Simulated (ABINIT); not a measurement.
Two runs on BP (P6_3mc).

Symmetry: P6_3mc, No. 186, hexagonal system. Conventional cell: a = 3.188 Å, b = 3.188 Å, c = 5.290 Å, α = 90.00°, β = 90.00°, γ = 120.00°. Nearest to B lie 4 P at 1.96 to 1.98 Å. Nearest to P lie 4 B at 1.96 to 1.98 Å. Farther neighbours are not listed.

```xyz
4
Lattice="3.1883 0.0000 0.0000 -1.5942 2.7612 0.0000 0.0000 0.0000 5.2901" Properties=species:S:1:pos:R:3 pbc="T T T"
B     1.5942    0.9204    2.6472
B     0.0000    1.8408    0.0022
P     1.5942    0.9204    4.6267
P     0.0000    1.8408    1.9816
```

The cell and positions are those that the Materials Project relaxed with its own functionals (PBE, PBE+U or r2SCAN), kept fixed. This is not the form that BP usually takes at ambient conditions.

The first (ABINIT, G0W0 on LDA, norm-conserving files, 3×3×2 mesh, 34 bands, screening to 87.1 eV, Godby-Needs plasmon pole) moved the gap on the mesh from 0.92 eV to 1.58 eV.

Question: What gap does the second give (ABINIT, QSGW on LDA, norm-conserving files, 3×3×2 mesh, 34 bands, screening to 87.1 eV, Godby-Needs plasmon pole, carried to self-consistency)?

1.85 eV, that is +0.27 eV from the first. Updating levels and orbitals weakens the screening, and without vertex terms the gap overshoots.

The 3×3×2 mesh is coarse for this cell, which bears on the long-range parts of exchange and screening.

In the updated screening the q = 0 part is built from Kohn-Sham bands under a rigid shift, the other q from the quasiparticle levels.

Measured cost of this study's runs, whether or not they are used above (ABINIT, LDA, BP, 4 atoms, cutoff 34 Ha), all on 4 MPI ranks of Arm Neoverse V2, shared host:

| run | k-mesh | bands | screening cutoff | frequencies | runs | wall time |
| --- | --- | --- | --- | --- | --- | --- |
| SCF | 6×6×4 | – | – | – | 1 | 6 s |
| states at fixed density | 3×3×2 | 38 | – | – | 1 | 4.9 s |
| screening | 3×3×2 | 34 | 3.2 Ha | plasmon pole | 1 | 2.8 s |
| G0W0 self-energy | 3×3×2 | 34 | 3.2 Ha | plasmon pole | 1 | 2.2 s |
| QSGW self-energy, one cycle | 3×3×2 | 34 | 3.2 Ha | plasmon pole | 5 | 6.7 to 6.9 s each |
| screening, one cycle | 3×3×2 | 34 | 3.2 Ha | plasmon pole | 8 | 2.3 to 2.4 s each |

Each time is that of one step. Some steps read the files of earlier runs, which need not all be listed here.

[Paths, hosts, dates, memory and timing lines, banners, echoed tables and standing remarks are left out of the program output.]

[Logs are printed without paths, hosts, clocks, repeated set-up lines and the standing remarks that a program may print on its own settings, such as how far it seeks lower states.]

[Runs of the session that timed out or met a known fault of the program may be left out.]

[Hosts, paths, dates, database ids (printed as entryN), source tags and the programs' standing remarks are cut or masked in the printed files.]

[G0W0 gaps are taken among the corrected bands and points alone; a level outside them can change the order at an edge.]

[Where the unnamed code stands beside ABINIT at settings called matched, ABINIT's density can come from a denser mesh and the files from another edition; pairs whose starting gaps differed by over 0.03 eV were left out, so agreement reads better than it is.]
